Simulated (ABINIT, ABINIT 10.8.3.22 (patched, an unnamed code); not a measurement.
**A GW chain in ABINIT: H4C (I-43m)**

Wanted: ground state, empty states, screening and self-energy for H4C (I-43m).

Calculated with ABINIT 10.8.3.22 (patched build); LDA and many-body steps on it, plane waves.

### Step 1. The starting structure

The structure is cubic, space group I-43m (No. 217). Conventional cell: a = 4.958 Å, b = 4.958 Å, c = 4.958 Å, α = 90.00°, β = 90.00°, γ = 90.00°. Nearest to H lie 1 C at 1.09 Å. Nearest to C lie 4 H at 1.09 Å. Farther neighbours are not listed.

The cell and positions are those that the Materials Project relaxed with its own functionals (PBE, PBE+U or r2SCAN), kept fixed.

### Step 2. Ground state

This step: ABINIT 10.8.3.22 (patched build); DFT, LDA, plane waves, norm-conserving pseudopotentials.

The ground-state density comes first.

File run.abi:

```
acell 3*1.0 Angstrom
rprim 
  -2.478924680900 2.478924680900 2.478924680900
  2.478924680900 -2.478924680900 2.478924680900
  2.478924680900 2.478924680900 -2.478924680900
ntypat 2
znucl 1 6
natom 5
typat 1 1 1 1 2
xred 
  0.000000000000 0.000000000000 0.746312870000
  0.746312870000 0.000000000000 0.000000000000
  0.000000000000 0.746312870000 0.000000000000
  0.253687130000 0.253687130000 0.253687130000
  0.000000000000 0.000000000000 0.000000000000
pp_dirpath "pseudos"
pseudos "H.upf, C.upf"
ecut 37
ngkpt 6 6 6
nshiftk 1
shiftk 0 0 0
kptopt 1
chksymbreak 0
nband 10
occopt 1
tolvrs 1e-10
nstep 60
prtwf 0
optforces 0
optstress 0
indata_prefix "in"
outdata_prefix "out"
tmpdata_prefix "tmp"
```

On the command line:

```console
$ abinit run.abi > log
```

Numbers of over 12 decimals in the logs are rounded to 6 here.

Output:

```text
.Version 10.8.3.22 of ABINIT. v10.8.2 released Aug 2026.

 Symmetries : space group I-4 3 m (#217); Bravais cI (body-center cubic)
================================================================================
 Values of the parameters that define the memory need of the present run
     intxc =       0    ionmov =       0      iscf =       7    lmnmax =       4
     lnmax =       4     mgfft =      48  mpssoang =       2    mqgrid =    3001
     natom =       5  nloc_mem =       1    nspden =       1   nspinor =       1
    nsppol =       1      nsym =      24    n1xccc =    2501    ntypat =       2
    occopt =       1   xclevel =       1
-    mband =          10        mffmem =           1         mkmem =          16
       mpw =        4435          nfft =      110592          nkpt =          16
================================================================================
  Rough estimation (10% accuracy) of disk space for files :
================================================================================

--------------------------------------------------------------------------------
------------- Echo of variables that govern the present computation ------------
--------------------------------------------------------------------------------
 -outvars: echo values of preprocessed input variables --------
            acell      1.8897261259E+00  1.8897261259E+00  1.8897261259E+00 Bohr

      chksymbreak           0
             ecut      3.70000000E+01 Hartree
-          fftalg         112

              ixc       -1012
              kpt      0.00000000E+00  0.00000000E+00  0.00000000E+00
                       1.66666667E-01  0.00000000E+00  0.00000000E+00
                       3.33333333E-01  0.00000000E+00  0.00000000E+00
                       5.00000000E-01  0.00000000E+00  0.00000000E+00
                       1.66666667E-01  1.66666667E-01  0.00000000E+00
                       3.33333333E-01  1.66666667E-01  0.00000000E+00
                       3.33333333E-01  3.33333333E-01  0.00000000E+00
                       1.66666667E-01  1.66666667E-01  1.66666667E-01
                       3.33333333E-01  1.66666667E-01  1.66666667E-01
   [... 5 further rows ...]
                       5.00000000E-01  5.00000000E-01  3.33333333E-01
                       5.00000000E-01  5.00000000E-01  5.00000000E-01
         kptrlatt        6    0    0      0    6    0      0    0    6
          kptrlen      4.86826350E+01
P           mkmem          16
            natom           5
            nband          10
            ngfft          48      48      48
             nkpt          16
            nstep          60
             nsym          24
           ntypat           2
              occ      2.000000  2.000000  2.000000  2.000000  0.000000  0.000000
                       0.000000  0.000000  0.000000  0.000000
        optforces           0
        optstress           0
            prtwf           0
            rprim     -2.4789246809E+00  2.4789246809E+00  2.4789246809E+00
[...]
spgroup         217

           tolvrs      1.00000000E-10

             xred      9.1637589985E-20  9.1637589985E-20  7.4631287000E-01
[...]
znucl        1.00000    6.00000

================================================================================

 chkinp: Checking input parameters for consistency.

================================================================================
== DATASET  1 ==================================================================
-   mpi_nproc: 1, omp_nthreads: -1 (-1 if OMP is not activated)

--- !DatasetInfo
iteration_state: {dtset: 1, }
dimensions: {natom: 5, nkpt: 16, mband: 10, nsppol: 1, nspinor: 1, nspden: 1, mpw: 4435, }
cutoff_energies: {ecut:  37.0, pawecutdg:  -1.0, }
electrons: {nelect:   8.00000000E+00, charge:   0.00000000E+00, occopt:   1.00000000E+00, tsmear:   1.00000000E-02, }

 Real(R)+Recip(G) space primitive vectors, cartesian coordinates (Bohr,Bohr^-1):
 R(1)= -4.6844887  4.6844887  4.6844887  G(1)=  0.0000000  0.1067352  0.1067352
 R(2)=  4.6844887 -4.6844887  4.6844887  G(2)=  0.1067352  0.0000000  0.1067352
 R(3)=  4.6844887  4.6844887 -4.6844887  G(3)=  0.1067352  0.1067352  0.0000000
 Unit cell volume ucvol=  4.1119383E+02 bohr^3
 Angles (23,13,12)=  1.09471221E+02  1.09471221E+02  1.09471221E+02 degrees

 getcut: wavevector=  0.0000  0.0000  0.0000  ngfft=  48  48  48
         ecut(hartree)=     37.000   => boxcut(ratio)=   2.16049

--- Pseudopotential description ------------------------------------------------
- H Generated using ONCVPSP code by D. R. Hamann
-  1.00000   1.00000  180309                  znucl, zion, pspdat
12 -1012 1 -1 1180                            pspcod,pspxc,lmax,lloc,mmax
     nproj     2     1
  pspatm : epsatm=    0.35439867
         --- l  ekb(1:nproj) -->
[...]
1   -0.275071
 pspatm: atomic psp has been read  and splines computed

- C Generated using ONCVPSP code by D. R. Hamann
-  6.00000   4.00000  180309                  znucl, zion, pspdat
12 -1012 1 -1 1234                            pspcod,pspxc,lmax,lloc,mmax
     nproj     2     2
  pspatm : epsatm=    4.35103003
         --- l  ekb(1:nproj) -->
[...]
pspatm: atomic psp has been read  and splines computed

   4.61489976E+01                                ecore*ucvol(ha*bohr**3)
--------------------------------------------------------------------------------

_setup2: Arith. and geom. avg. npw (full set) are    4420.097    4420.086

================================================================================

--- !BeginCycle
iteration_state: {dtset: 1, }
solver: {iscf: 7, nstep: 60, nline: 4, wfoptalg: 0, }
tolerances: {tolvrs: 1.00E-10, }

     iter   Etot(hartree)      deltaE(h)  residm     vres2
 ETOT  1  -8.192123    -8.192E+00 6.829E-02 1.272E+03
 ETOT  2  -8.313161    -1.210E-01 4.593E-03 2.104E+02
 ETOT  3  -8.357180    -4.402E-02 3.978E-03 1.979E+01
 ETOT  4  -8.358983    -1.803E-03 5.694E-04 1.394E-01
 ETOT  5  -8.358991    -7.742E-06 2.736E-04 1.335E-02
 ETOT  6  -8.358992    -7.746E-07 4.747E-05 3.117E-04
 ETOT  7  -8.358992    -2.391E-08 3.222E-05 3.488E-06
 ETOT  8  -8.358992    -2.327E-10 5.786E-06 6.157E-08
 ETOT  9  -8.358992    -1.551E-11 4.151E-06 4.343E-09
 ETOT 10  -8.358992    -4.530E-13 1.117E-06 1.756E-11

 At SCF step   10       vres2   =  1.76E-11 < tolvrs=  1.00E-10 =>converged.

--- !ResultsGS
iteration_state: {dtset: 1, }
comment   : Summary of ground state results
lattice_vectors:
- [ -4.6844887,   4.6844887,   4.6844887, ]
- [  4.6844887,  -4.6844887,   4.6844887, ]
- [  4.6844887,   4.6844887,  -4.6844887, ]
lattice_lengths: [   8.11377,    8.11377,    8.11377, ]
lattice_angles: [109.471, 109.471, 109.471, ] # degrees, (23, 13, 12)
lattice_volume:   4.1119383E+02
convergence: {deltae: -4.530E-13, res2:  1.756E-11, residm:  1.117E-06, diffor:  0.000E+00, }
etotal    :  -8.35899161E+00
entropy   :   0.00000000E+00
fermie    :  -2.55225365E-01
cartesian_stress_tensor: null
pressure_GPa: null
xred      :
- [  9.1638E-20,   9.1638E-20,   7.4631E-01,  H]
- [  7.4631E-01,  -9.1638E-20,   1.2012E-17,  H]
- [ -9.1638E-20,   7.4631E-01,   1.1829E-17,  H]
- [  2.5369E-01,   2.5369E-01,   2.5369E-01,  H]
- [  0.0000E+00,   0.0000E+00,   0.0000E+00,  C]
cartesian_forces: null
force_length_stats: {min: null, max: null, mean: null, }

 Integrated electronic density in atomic spheres:
 ------------------------------------------------
 Atom  Sphere_radius  Integrated_density
[...]
================================================================================

 ----iterations are completed or convergence reached----

 Mean square residual over all n,k,spin=   17.352E-09; max=  11.172E-07
 reduced coordinates (array xred) for    5 atoms
       0.000000000000      0.000000000000      0.746312870000
       0.746312870000     -0.000000000000      0.000000000000
      -0.000000000000      0.746312870000      0.000000000000
       0.253687130000      0.253687130000      0.253687130000
       0.000000000000      0.000000000000      0.000000000000
 rms dE/dt=  0.0000E+00; max dE/dt=  0.0000E+00; dE/dt below (all hartree)
    1       0.000000000000      0.000000000000      0.000000000000
    2       0.000000000000      0.000000000000      0.000000000000
    3       0.000000000000      0.000000000000      0.000000000000
    4       0.000000000000      0.000000000000      0.000000000000
    5       0.000000000000      0.000000000000      0.000000000000

 cartesian coordinates (angstrom) at end:
    1      1.850053     1.850053    -1.850053
    2     -1.850053     1.850053     1.850053
    3      1.850053    -1.850053     1.850053
    4      0.628871     0.628871     0.628871
    5      0.000000     0.000000     0.000000
 length scales=  1.889726125908  1.889726125908  1.889726125908 bohr
              =  1.000000000000  1.000000000000  1.000000000000 angstroms
 prteigrs : about to open file out_EIG
 Fermi (or HOMO) energy (hartree) =  -0.25523   Average Vxc (hartree)=  -0.22677
 Eigenvalues (hartree) for nkpt=  16  k points:
 kpt#   1, nband= 10, wtk=  0.00463, kpt=  0.0000  0.0000  0.0000 (reduced coord)
  -0.55230   -0.25523   -0.25523   -0.25523    0.01275    0.19499    0.19499    0.19499
   0.33780    0.33780
 prteigrs : prtvol=0 or 1, do not print more k-points.

--- !EnergyTerms
iteration_state     : {dtset: 1, }
comment             : Components of total free energy in Hartree
kinetic             :  6.49541235726336E+00
hartree             :  4.22556828625824E+00
xc                  : -3.49555701604164E+00
Ewald energy        : -2.17405362436174E+00
psp_core            :  1.12231736885718E-01
local_psp           : -1.27752748173762E+01
non_local_psp       : -7.47318537027436E-01
total_energy        : -8.35899161439974E+00
total_energy_eV     : -2.27459749446348E+02
band_energy         : -2.69859166061877E+00

== END DATASET(S) ==============================================================
================================================================================

 -outvars: echo values of variables after computation  --------
           etotal     -8.3589916144E+00
            nband          10
             nkpt          16
          spgroup         217
 [... the other variables as echoed above ...]

 Calculation completed.
```

Elapsed: 18 s, on 1 MPI rank of Arm Neoverse V2, shared host; peak memory 0.09 GiB.

Numbers from this step:

```
total energy               : -227.4597 eV
gap                        : 7.292 eV
k of the valence top       : 0, 0, 0
k of the conduction bottom : 0, 0, 0
least direct gap           : 7.292 eV
```

The gap is direct, at Γ.

(Continued in part 2 of 3.)

[Paths, hosts, dates, memory and timing lines, banners, echoed tables and standing remarks are left out of the program output.]

[Logs are printed without paths, hosts, clocks, repeated set-up lines and the standing remarks that a program may print on its own settings, such as how far it seeks lower states.]

[Runs of the session that timed out or met a known fault of the program may be left out.]

[Hosts, paths, dates, database ids (printed as entryN), source tags and the programs' standing remarks are cut or masked in the printed files.]

[G0W0 gaps are taken among the corrected bands and points alone; a level outside them can change the order at an edge.]

[Where the unnamed code stands beside ABINIT at settings called matched, ABINIT's density can come from a denser mesh and the files from another edition; pairs whose starting gaps differed by over 0.03 eV were left out, so agreement reads better than it is.]
